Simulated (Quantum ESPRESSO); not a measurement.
# Energy-loss spectra of LiBr at finite momentum, part 2 of 2

What would EELS show for LiBr at finite q?

Quantum ESPRESSO 7.5; DFT, PBE, plane waves with norm-conserving potentials (PseudoDojo), scalar-relativistic, Liouville-Lanczos linear response at finite momentum transfer.

So far. Step 2 (Ground state): There is a gap, 4.94 eV on this mesh (points off the mesh can give less).

## (4) Loss function, TDDFT (continued)

|q| = 0.30 Å⁻¹. The momentum lies along (1.00, 0.00, 0.00); sum at mesh points, not converged in k. Table of loss function −Im 1/ε(q,E), q = 0.30 Å⁻¹ by energy loss; read off at these points:

| energy loss (eV) | loss function −Im 1/ε(q,E), q = 0.30 Å⁻¹ |
| --- | --- |
| 0.0 | 0 |
| 2.0 | 0.00332 |
| 4.0 | 0.00778 |
| 6.0 | 0.0168 |
| 8.0 | 0.115 |
| 10.0 | 0.305 |
| 12.0 | 0.516 |
| 14.0 | 0.887 |
| 16.0 | 1.41 |
| 17.2 | 1.56 |
| 18.0 | 1.51 |
| 20.0 | 1.12 |
| 22.0 | 0.828 |
| 24.0 | 0.682 |
| 26.0 | 0.572 |
| 28.0 | 0.446 |
| 30.0 | 0.333 |
| 32.0 | 0.256 |
| 34.0 | 0.203 |
| 36.0 | 0.154 |
| 38.0 | 0.106 |
| 40.0 | 0.0674 |

The loss function −Im 1/ε(q,E), q = 0.30 Å⁻¹ has its highest peak at 17.2 eV.

## (5) Loss function, RPA

The inverse dielectric function at finite momentum is what electrons and inelastic X-rays measure.

eels.in reads:

```
&lr_input
  prefix = 'x'
  outdir = './tmp'
  restart = .false.
/
&lr_control
  calculator = 'lanczos'
  itermax = 300
  q1 = 0.18573
  q2 = 0.0
  q3 = 0.0
  approximation = 'RPA_with_CLFE'
  pseudo_hermitian = .true.
/
```

spectrum.in reads:

```
&lr_input
  prefix = 'x'
  outdir = './tmp'
  eels = .true.
  itermax0 = 300
  itermax = 20000
  extrapolation = 'osc'
  epsil = 0.02205
  units = 1
  start = 0.0
  end = 40
  increment = 0.08
/
```

The run is started by

```
$ mpirun -n 4 turbo_eels.x -nk 4 -in eels.in
$ turbo_spectrum.x -in spectrum.in
```

What it wrote:

```text
[banner, memory and clock lines left out]

     IMPORTANT: XC functional enforced from input :
     Exchange-correlation= PBE
                           (   1   4   3   4   0   0   0)
     Any further DFT definition will be discarded

     G-vector sticks info

     I. Timrov, N. Vast, R. Gebauer, and S. Baroni,
     Electron energy loss and inelastic x-ray scattering cross sections
     from time-dependent density-functional perturbation theory
     Phys. Rev. B 88, 064301 (2013); ibid. 91, 139901 (2015).

     I. Timrov, N. Vast, R. Gebauer, and S. Baroni,
[...]
Lanczos iteration:    299
     alpha(00000299)=  0.000000
     beta (00000299)= 46.012558
     gamma(00000299)= 46.012558
     z1=       1  0.000000000000000E+00  0.000000000000000E+00

     Lanczos iteration:    300
     alpha(00000300)=  0.000000
     beta (00000300)= 46.829541
     gamma(00000300)= 46.829541
     z1=       1 -0.397503022741829E-02  0.223716795542225E-13
     End of Lanczos iterations

     Finished linear response calculation...

                                        0.00s GPU  (     150 calls)
                                        0.00s GPU  (    2700 calls)

     US routines

     EELS routines
                                        0.00s GPU  (     150 calls)
```

Run time: 95 s. Hardware: 4 MPI ranks of Arm Neoverse V2, shared host; peak memory 0.14 GiB.

This step gave:

| Item | Value |
| --- | --- |
| f-sum rule violated by | 26.57 % |
| centre of weight of the strongest loss peak in the window | 17.54 eV |

|q| = 0.30 Å⁻¹. The momentum lies along (1.00, 0.00, 0.00); sum at mesh points, not converged in k. Loss function −Im 1/ε(q,E), q = 0.30 Å⁻¹ against energy loss; read off at these points:

| energy loss (eV) | loss function −Im 1/ε(q,E), q = 0.30 Å⁻¹ |
| --- | --- |
| 0.0 | 0 |
| 2.0 | 0.00314 |
| 4.0 | 0.00737 |
| 6.0 | 0.0159 |
| 8.0 | 0.104 |
| 10.0 | 0.299 |
| 12.0 | 0.515 |
| 14.0 | 0.855 |
| 16.0 | 1.28 |
| 17.2 | 1.40 |
| 18.0 | 1.35 |
| 20.0 | 1.03 |
| 22.0 | 0.766 |
| 24.0 | 0.630 |
| 26.0 | 0.553 |
| 28.0 | 0.473 |
| 30.0 | 0.383 |
| 32.0 | 0.308 |
| 34.0 | 0.250 |
| 36.0 | 0.194 |
| 38.0 | 0.135 |
| 40.0 | 0.0844 |

The centre of weight of the strongest loss peak hardly moves (17.56 to 17.54 eV), at about the same cost.

## (6) Results

* centre of weight of the strongest loss peak in the window (loss function, TDDFT, q = 0.30 per Å): 17.6 eV
* centre of weight of the strongest loss peak in the window (loss function, RPA, q = 0.30 per Å): 17.5 eV

In words: The centre of weight of the loss peak changes by under 1 % in “loss function, RPA”. At q = 0.30 Å⁻¹ the loss function has distinct maxima near 17.2 eV. Heights and fine structure depend on the k-mesh and the broadening typed, and on the length of the Lanczos chain. The window ends at 40 eV, and stronger loss can lie above it. Excitons are missing, and the PBE gap shifts the onset of loss.

[Machine, clock, banner and «Message from routine» lines are left out of the logs.]

[Logs are printed without paths, hosts, clocks, repeated set-up lines and the standing remarks that a program may print on its own settings, such as how far it seeks lower states.]

[Hosts, paths, dates, database ids (printed as entryN), source tags and the programs' standing remarks are cut or masked in the printed files.]
